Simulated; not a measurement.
# Screening in CdSe (Cadmoselite)

How strongly does CdSe (Cadmoselite) screen? Routes: perturbation theory, a sum over states and the RPA step of G0W0.

Program: an electronic-structure code. Level of theory: linear response on PBE, plane waves, PAW. Results are calculated unless marked as measured.

The database entry behind the starting cell differs from later determinations by our own check (inner coordinate of an old entry), so it need not match the best structure at ambient conditions.

### 1. Starting point

It takes space group P6_3mc (No. 186, hexagonal). Conventional cell: a = 4.300 Å, b = 4.300 Å, c = 7.020 Å, α = 90.00°, β = 90.00°, γ = 120.00°. Nearest to Cd lie 4 Se at 2.61 to 2.70 Å. Se has 4 Cd at 2.61 to 2.70 Å nearest. Farther neighbours and most contacts between anions are not listed.

The cell and positions come from the Crystallography Open Database and are kept as given unless a step says otherwise. The default PAW set here is soft_2. Its files were made with PBE.

### 2. Response to a homogeneous field

ε∞ sets how strongly the crystal screens. Perturbation theory gives it with local fields and without a sum over empty bands.

This step: dielectric response by perturbation theory, PBE, plane waves, PAW.

The input, input.yaml:

```yaml
crystal:
  lattice:
    - [4.3, 0.0, 0.0]
    - [-2.15, 3.7239092363, 0.0]
    - [0.0, 0.0, 7.02]
  atoms:
    - { symbol: Cd, position: [0.3333333333, 0.6666666667, 0.0] }
    - { symbol: Cd, position: [0.6666666667, 0.3333333333, 0.5] }
    - { symbol: Se, position: [0.3333333333, 0.6666666667, 0.385] }
    - { symbol: Se, position: [0.6666666667, 0.3333333333, 0.885] }
kpoints:
  mp_grid: { grid: [6, 6, 4] }
hamiltonian:
  xc: pbe
scf:
  occupations: { method: fixed }
dielectric: {}
```

The run is started by

```bash
$ dft run input.yaml --threads 3 --pin off --max-ram 92160MiB --backend cuda --events-out ev --progress --plain --runs-dir out --devices 1 --max-vram 13GiB
```

Numbers of over 12 decimals in the logs are rounded to 6 here.

Log:

```text
GPUs: using 1 of 1 available (devices: 1).
Engine: dft, x86_64-unknown-linux-gnu
Pseudopotentials: kind: paw
Pseudopotential: Cd, paw, valence charge 20, recommended cutoff 420 eV (normal), Cd.paw
Pseudopotential: Se, paw, valence charge 16, recommended cutoff 420 eV (normal), Se.paw
Functional definition: PBE
  parameter kappa = 0.804
  parameter beta = 0.066725
  exchange = pbe_x(kappa = kappa, mu = beta*pi^2/3)
  correlation = pbe_c(beta = beta)
device memory: the entry about to start is reckoned to put 2.9 GiB on a device that reports 27.4 GiB free (of which the cap on the GPU budget leaves the run 13.0 GiB)
GPU FFT provider: cuFFT
GPU libraries: cuBLAS 13.8.2, cuFFT 12.4.0, cuSOLVER 12.3.4
Crystal: 4 atoms, lattice volume = 112.410 Å³
Basis set: ecut = 420 eV, 2189 PW (Γ), exchange–correlation on 60×60×96 points (8 copies of the dense FFT grid, shifted against one another)
Bands: 44, of which v1, the nominal top of the filled ones, is band 36 counted from 1 (35 counted from 0)
Symmetry: 12 space group operations
k-points: 47 of 144 (irreducible under 2 space group operations, time reversal used)
Non-local potential: Cd, projectors of the file, l = 0: 3, l = 1: 2, l = 2: 2, l = 3: 1
Non-local potential: Se, projectors of the file, l = 0: 2, l = 1: 2, l = 2: 3, l = 3: 1
PAW form: soft (Blöchl's): semilocal exchange-correlation on the pseudo side does not see the compensation charge
PAW one-centre angular grid: Cd, 590 points (default); XC on 64 Gauss nodes
PAW one-centre angular grid: Se, 590 points (default); XC on 64 Gauss nodes
Initial density: superposition of atomic densities (neutral atoms: chi_scale 0, normalization atom), corrected by the library's trained network
Initial wavefunctions: pseudopotential atomic-orbital guess
GPU buffer pool allocated for 43200 grid points (all kernels)
GPU transforms: local potential and band sums: pruned to the plane-wave sphere, on 30×30×48
Functional: x = pbe(κ = 0.804, μ = 0.219515), c = pbe(β = 0.066725)
SCF iter   1: F=—  HF=-27449.505401 eV  |F-HF|=—  |Δ(HF+E_count)|=         —  Δρ=8.37e-4  dr2=1.55e-3  ethr=1.77e-3  ⟨swp⟩=4.5  Hψ=6307  notcnv=0  defer=280
preconditioner: auto → Resta (q_TF=auto, 2.533 Å⁻¹)  ε∞=4.0  [insulator: Δε(μ)=0.690 eV  Ē_g=12.158 eV  n_scr=34 (ndim 8)  ℏωp=21.0 eV  f_vac=0.201  ε∞_Penn≈4.0]
SCF iter   2: F=—  HF=-27449.506466 eV  |F-HF|=—  |Δ(HF+E_count)|=   1.06e-3  Δρ=4.77e-4  dr2=4.60e-4  ethr=2.16e-6  ⟨swp⟩=2.0  Hψ=3399  notcnv=0  defer=281
SCF iter   3: F=—  HF=-27449.506989 eV  |F-HF|=—  |Δ(HF+E_count)|=   5.24e-4  Δρ=2.15e-4  dr2=3.91e-5  ethr=6.38e-7  ⟨swp⟩=2.0  Hψ=2915  notcnv=0  defer=281
SCF iter   4: F=—  HF=-27449.506507 eV  |F-HF|=—  |Δ(HF+E_count)|=   4.82e-4  Δρ=9.40e-5  dr2=1.05e-5  ethr=5.43e-8  ⟨swp⟩=2.8  Hψ=3616  notcnv=0  defer=160
SCF iter   5: F=—  HF=-27449.507894 eV  |F-HF|=—  |Δ(HF+E_count)|=   1.39e-3  Δρ=3.18e-5  dr2=1.77e-6  ethr=1.45e-8  ⟨swp⟩=2.0  Hψ=2728  notcnv=0  defer=94
SCF iter   6: F=—  HF=-27449.507896 eV  |F-HF|=—  |Δ(HF+E_count)|=   1.69e-6  Δρ=9.53e-6  dr2=9.37e-8  ethr=2.45e-9  ⟨swp⟩=2.0  Hψ=2820  notcnv=0  defer=110
SCF iter   7: F=—  HF=-27449.507896 eV  |F-HF|=—  |Δ(HF+E_count)|=   2.20e-7  Δρ=4.40e-6  dr2=2.00e-8  ethr=1.30e-10  ⟨swp⟩=2.0  Hψ=3290  notcnv=0  defer=123
SCF iter   8: F=—  HF=-27449.507896 eV  |F-HF|=—  |Δ(HF+E_count)|=   2.39e-9  Δρ=1.11e-6  dr2=1.96e-9  ethr=2.77e-11  ⟨swp⟩=2.0  Hψ=3290  notcnv=0  defer=125
SCF iter   9: F=-27449.507896 eV  HF=-27449.507896 eV  |F-HF|=1.93e-10  |Δ(HF+E_count)|=   5.25e-9  Δρ=2.50e-7  dr2=8.35e-11  ethr=1.00e-12  ⟨swp⟩=8.2  Hψ=8892  notcnv=0
SCF 1 converged in 9 iterations: F = -27449.507896 eV  dr2 = 8.35e-11
  greatest PAW one-centre occupation: 1.000 electrons in one spin orbital (limit 2), on the Cd atom at site 1 (counted from 0), in its partial waves of l = 0
the response reads at least the filled bands of the reference SCF and the lowest empty band at each k-point, and that SCF's band table does not vouch for those bands. The notice of the band table in this run's record says why
device memory: the entry about to start is reckoned to put 0.1 GiB (of the 0.2 GiB reckoned in all, the device holds 0.1 GiB already) on a device that reports 24.8 GiB free (of which the cap on the GPU budget leaves the run 12.9 GiB)
device memory: the entry about to start is reckoned to put 1.7 GiB (of the 1.8 GiB reckoned in all, the device holds 0.1 GiB already) on a device that reports 24.8 GiB free (of which the cap on the GPU budget leaves the run 12.9 GiB)
DFPT response loops at Γ: preconditioner auto → none (the input reference at scf.mixing.eps_inf says where Resta's filter doesn't serve); β = 0.50; Broyden in place of MSR1
── the response to a field inside a basis, on 14×14×8 k-points: an SCF that follows is theirs, and a resumed run solves both again ──
device memory: the entry about to start is reckoned to put 1.1 GiB on a device that reports 28.6 GiB free (of which the cap on the GPU budget leaves the run 12.9 GiB)
GPU FFT provider: cuFFT
GPU libraries: cuBLAS 13.8.2, cuFFT 12.4.0, cuSOLVER 12.3.4
Bands: 37, of which v1, the nominal top of the filled ones, is band 36 counted from 1 (35 counted from 0)
k-points: 224
Initial density: handed on by an earlier stage of this run
Initial wavefunctions: pseudopotential atomic-orbital guess (no wavefunctions were taken with the density)
GPU buffer pool allocated for 43200 grid points (all kernels)
GPU transforms: band sums: pruned to the plane-wave sphere, on 30×30×48
Eigensolver: Dense (224 Hₖ)
SCF iter   1: F=—  HF=-27449.466782 eV  |F-HF|=—  |Δ(HF+E_count)|=         —  Δρ=2.19e-4  dr2=3.08e-5  ethr=1.00e-1
preconditioner: auto → Resta (q_TF=auto, 2.533 Å⁻¹)  ε∞=6.0  [insulator: Δε(μ)=0.772 eV  Ē_g=9.443 eV  n_scr=34 (ndim 8)  ℏωp=21.0 eV  f_vac=0.199  ε∞_Penn≈6.0]
SCF iter   2: F=—  HF=-27449.466793 eV  |F-HF|=—  |Δ(HF+E_count)|=   1.08e-5  Δρ=1.21e-4  dr2=9.53e-6  ethr=4.28e-8
SCF iter   3: F=—  HF=-27449.466800 eV  |F-HF|=—  |Δ(HF+E_count)|=   6.79e-6  Δρ=2.46e-5  dr2=1.07e-6  ethr=1.32e-8
SCF iter   4: F=—  HF=-27449.466800 eV  |F-HF|=—  |Δ(HF+E_count)|=   4.31e-7  Δρ=1.12e-5  dr2=2.27e-7  ethr=1.49e-9
SCF iter   5: F=-27449.466800 eV  HF=-27449.466800 eV  |F-HF|=2.73e-8  |Δ(HF+E_count)|=   3.07e-7  Δρ=3.55e-6  dr2=1.30e-8  ethr=3.15e-10
SCF 1 converged in 5 iterations: F = -27449.466800 eV  dr2 = 1.30e-8
device memory: the entry about to start is reckoned to put 0.1 GiB (of the 0.9 GiB reckoned in all, the device holds 0.9 GiB already) on a device that reports 30.6 GiB free (of which the cap on the GPU budget leaves the run 12.5 GiB)
device memory: the entry about to start is reckoned to put 5.1 GiB on a device that reports 31.3 GiB free (of which the cap on the GPU budget leaves the run 12.8 GiB)
DFPT response loops at Γ: mixed as the last ones told, above
WARN: field response: inside a basis, on 14×14×8 points, no mesh in reach settles it: take ε∞, Z* and everything formed from them with what they may err, as stated (eps_inf_uncertainty, zstar_uncertainty_e), and compare with field_mesh: kpoints on a denser kpoints.mp_grid
SCF converged after 9 iterations
Free energy (F): -27449.507896 eV
Harris-Foulkes:  -27449.507896 eV  (|F-HF|=1.93e-10)
Internal energy: -27449.507896 eV  (E = F + TS)
E sigma→0 (E₀):  -27449.507896 eV
Fermi energy:    7.478186 eV
--- Per-component energies (eV) ---
  E_band       = -1779.183054
  E_kinetic    = 1248.264558
  E_local      = -12776.537741  (includes V_loc(G=0)·N_el)
  E_nonlocal   = -1124.725202
  E_hartree    = 6078.140742
  E_xc         = -562.483119
  E_vxc        = -640.395710  (∫ρ·V_xc dr)
  E_paw        = -11989.163215  (= ΣΔE_a)
  E_vpaw       = -642.069150  (= ΣTr[D̂ρ^β])
  E_aug_tail   = -0.001150  (compensation charges beyond the density's cutoff)
  E_ewald      = -8323.002769
  E_smearing   = -0.000000  (= −TS)
  E_closure    = -0.000000  (closes the sum)
  Σ components = -27449.507896   (vs F -27449.507896, Δ=0.00e0)
--- Band table (eV; the first three rows and the last of 47) ---
  k-point 0: bands = [... 32 lower, 6.7623, 7.4667, 7.4782, 7.4782, 8.1801, 9.6002, 13.3664, 13.3664, ... 4 higher]
  k-point 1: bands = [... 32 lower, 6.8601, 6.8601, 7.3656, 7.3656, 9.2057, 9.7041, 13.1751, 13.4484, ... 4 higher]
  k-point 2: bands = [... 32 lower, 7.1055, 7.1055, 7.1055, 7.1055, 9.8170, 9.8170, 13.2983, 13.2983, ... 4 higher]
  k-point 46: bands = [... 32 lower, 5.1321, 5.5921, 5.9954, 6.4907, 10.9370, 11.7292, 12.5901, 12.9541, ... 4 higher]
--- Dielectric response (ions clamped): 3 representative field directions + reference, inside a basis on a mesh of 1568 k-points (Σ response iterations 18) ---
  ε∞ (high-frequency dielectric tensor):
        7.446500     0.000000     0.000000
        0.000000     7.446500     0.000000
       -0.000000    -0.000000     7.442006
  Born effective charges Z* (e; rows j = field, columns β = displacement):
    site 0:
         2.17098    0.00000    0.00000
        -0.00000    2.17098    0.00000
         0.00000   -0.00000    2.25297
    site 1:
         2.17098   -0.00000   -0.00000
        -0.00000    2.17098   -0.00000
        -0.00000    0.00000    2.25297
    site 2:
        -2.17098   -0.00000    0.00000
        -0.00000   -2.17098    0.00000
        -0.00000   -0.00000   -2.25297
    site 3:
        -2.17098   -0.00000    0.00000
         0.00000   -2.17098   -0.00000
         0.00000    0.00000   -2.25297
  Z* charge neutrality: 2.935e-3 e pre-enforcement
  solved inside a basis spanned on kpoints, on 14×14×8 k-points transformed towards the longest dipole, which do not settle them: ε∞ is read to err by 8.7e-2, Z* by 8.8e-2 e (field_mesh: kpoints solves on kpoints); Z* is corrected for what the basis lacks
```

Wall time 1.7 min (1 × NVIDIA H100 80GB HBM3 (shared by 6 runs) with 3 threads of AMD EPYC 7R13 (Zen 3), shared host); peak memory 4.8 GiB; 3.1 min of CPU time.

Numbers from this step:

```
stated error of ε∞ : 0.087
```

One over ε∞ averages 0.13, under the quarter of exact exchange in PBE0, which by this rule of thumb may open the gap too far.

High-frequency dielectric tensor:

```
7.45 0.00 0.00
0.00 7.45 0.00
0.00 0.00 7.44
```

Born effective charge (e), principal values of the symmetric part by kind of site:

```csv
atom,atoms with these values,low,middle,high,mean
Cd1,2,2.17,2.17,2.25,2.20
Se3,2,-2.25,-2.17,-2.17,-2.20
```

In full for Se3:

```
-2.17  0.00  0.00
 0.00 -2.17  0.00
 0.00  0.00 -2.25
```

### 3. Independent-particle spectrum

The independent-particle spectrum shows where the oscillator strength lies, before excitons and local fields.

This step: independent-particle optics on PBE, plane waves, PAW.

input.yaml, as its differences from that of step 2:

```diff
@@ -16,2 +16,4 @@
   occupations: { method: fixed }
-dielectric: {}
+  n_extra_bands: 77
+output:
+  optics: { e_range: [0, 25], de: 0.1, sigma: 0.2 }
```

Log:

```text
[...]
GPUs: using 1 of 1 available (devices: 1).
[...]
GPU FFT provider: cuFFT
GPU libraries: cuBLAS 13.8.2, cuFFT 12.4.0, cuSOLVER 12.3.4
Crystal: 4 atoms, lattice volume = 112.410 Å³
Basis set: ecut = 420 eV, 2189 PW (Γ)
Bands: 113, of which v1, the nominal top of the filled ones, is band 36 counted from 1 (35 counted from 0)
Symmetry: 12 space group operations
[...]
k-points: 21 of 144 (time reversal used)
[...]
GPU buffer pool allocated for 43200 grid points (all kernels)
[...]
SCF iter   1: F=—  HF=-27449.506693 eV  |F-HF|=—  |Δ(HF+E_count)|=         —  Δρ=8.82e-4  dr2=1.76e-3  ethr=1.77e-3  ⟨swp⟩=4.0  Hψ=7756  notcnv=0  defer=1473
[...]
SCF iter   8: F=-27449.507910 eV  HF=-27449.507910 eV  |F-HF|=1.46e-11  |Δ(HF+E_count)|=  3.86e-10  Δρ=7.30e-8  dr2=6.38e-12  ethr=1.00e-12  ⟨swp⟩=10.1  Hψ=15507  notcnv=0
SCF 1 converged in 8 iterations: F = -27449.507910 eV  dr2 = 6.38e-12
[...]
Optics k sum: 0 of 21 k-points
Optics k sum: 2 of 21 k-points
[...]
Optics k sum: 21 of 21 k-points
[...]
SCF converged after 8 iterations
Free energy (F): -27449.507910 eV
[...]
Internal energy: -27449.507910 eV  (E = F + TS)
E sigma→0 (E₀):  -27449.507910 eV
Fermi energy:    7.478186 eV
[...]
--- Band table (eV; the first three rows and the last of 21) ---
  k-point 0: bands = [... 32 lower, 6.7623, 7.4666, 7.4782, 7.4782, 8.1801, 9.6002, 13.3664, 13.3664, ... 73 higher]
  k-point 1: bands = [... 32 lower, 6.8601, 6.8601, 7.3656, 7.3656, 9.2057, 9.7041, 13.1751, 13.4484, ... 73 higher]
  k-point 2: bands = [... 32 lower, 7.1055, 7.1055, 7.1055, 7.1055, 9.8170, 9.8170, 13.2983, 13.2983, ... 73 higher]
  k-point 20: bands = [... 32 lower, 4.9955, 4.9955, 6.4230, 6.4230, 11.2795, 11.2795, 13.3969, 13.3969, ... 73 higher]
```

Run time: 1.9 min. Hardware: 1 × NVIDIA H100 80GB HBM3 (shared by 6 runs) with 3 threads; peak memory 1.7 GiB.

This step gave:

- ε∞ without local fields (xx, yy, zz): 7.873, 7.873, 7.841
- electrons in the f-sum (xx, yy, zz): 36.22, 36.22, 36.14
- bands in the explicit sum (the static value is completed to all bands): 113

The sum gives ε∞ = 7.87 and 7.84 without local fields.

The ε₂ has structure finer than the step of the table below, so its rows give means over 1 eV, whole bins alone (the curve runs from 0 to 25 eV). Peaks (eV: height): xx=yy 5.1: 8.42, 6.2: 10.1; zz 4.0: 10.6, 6.2: 11.7.

Independent particles, no local fields, Gaussian width 0.2 eV. ε₂ against photon energy; means over each step:

```csv
photon energy (eV),xx=yy,zz
1,1.15,1.20
2,1.98,2.12
3,4.06,3.14
4,7.32,9.14
5,7.47,6.13
6,7.80,8.05
7,6.94,6.03
8,3.98,4.06
9,2.33,2.45
10,1.46,1.56
11,1.41,1.25
12,0.805,0.850
13,0.826,0.835
14,0.838,0.910
15,0.704,0.696
16,0.539,0.559
17,0.524,0.482
18,0.425,0.394
19,0.457,0.457
20,0.468,0.532
21,0.441,0.495
22,0.392,0.413
23,0.353,0.331
24,0.345,0.350
```

The loss function has structure finer than the step of the table below, so its rows give means over 1 eV, whole bins alone (the curve runs from 0 to 25 eV). Peaks (eV: height): xx=yy 12.3: 1.36, 13.3: 1.37, 16.0: 1.58, 17.6: 1.27; zz 12.4: 1.32, 13.3: 1.32, 14.7: 1.42, 16.1: 1.64, 17.5: 1.24.

Independent particles, no local fields, Gaussian width 0.2 eV. Table of loss function by photon energy; means over each step:

```csv
photon energy (eV),xx=yy,zz
1,0.0164,0.0171
2,0.0285,0.0320
3,0.0432,0.0344
4,0.0693,0.0635
5,0.116,0.159
6,0.108,0.0888
7,0.141,0.163
8,0.180,0.194
9,0.290,0.312
10,0.510,0.447
11,0.593,0.698
12,1.08,1.09
13,1.21,1.18
14,1.16,1.05
15,1.31,1.31
16,1.50,1.53
17,1.12,1.13
18,1.09,0.954
19,0.798,0.702
20,0.785,0.740
21,0.798,0.830
22,0.740,0.820
23,0.616,0.591
24,0.596,0.587
```

[end of part 1 of 2]

[Paths, hosts, dates, memory and timing lines, banners, echoed tables and standing remarks are left out of the program output.]

[Logs are printed without paths, hosts, clocks, repeated set-up lines and the standing remarks that a program may print on its own settings, such as how far it seeks lower states.]

[Runs of the session that timed out or met a known fault of the program may be left out.]

[Cells called generated may have been cut or substituted from an entry of the Crystallography Open Database or the Materials Project.]

[Hosts, paths, dates, database ids (printed as entryN), source tags and the programs' standing remarks are cut or masked in the printed files.]
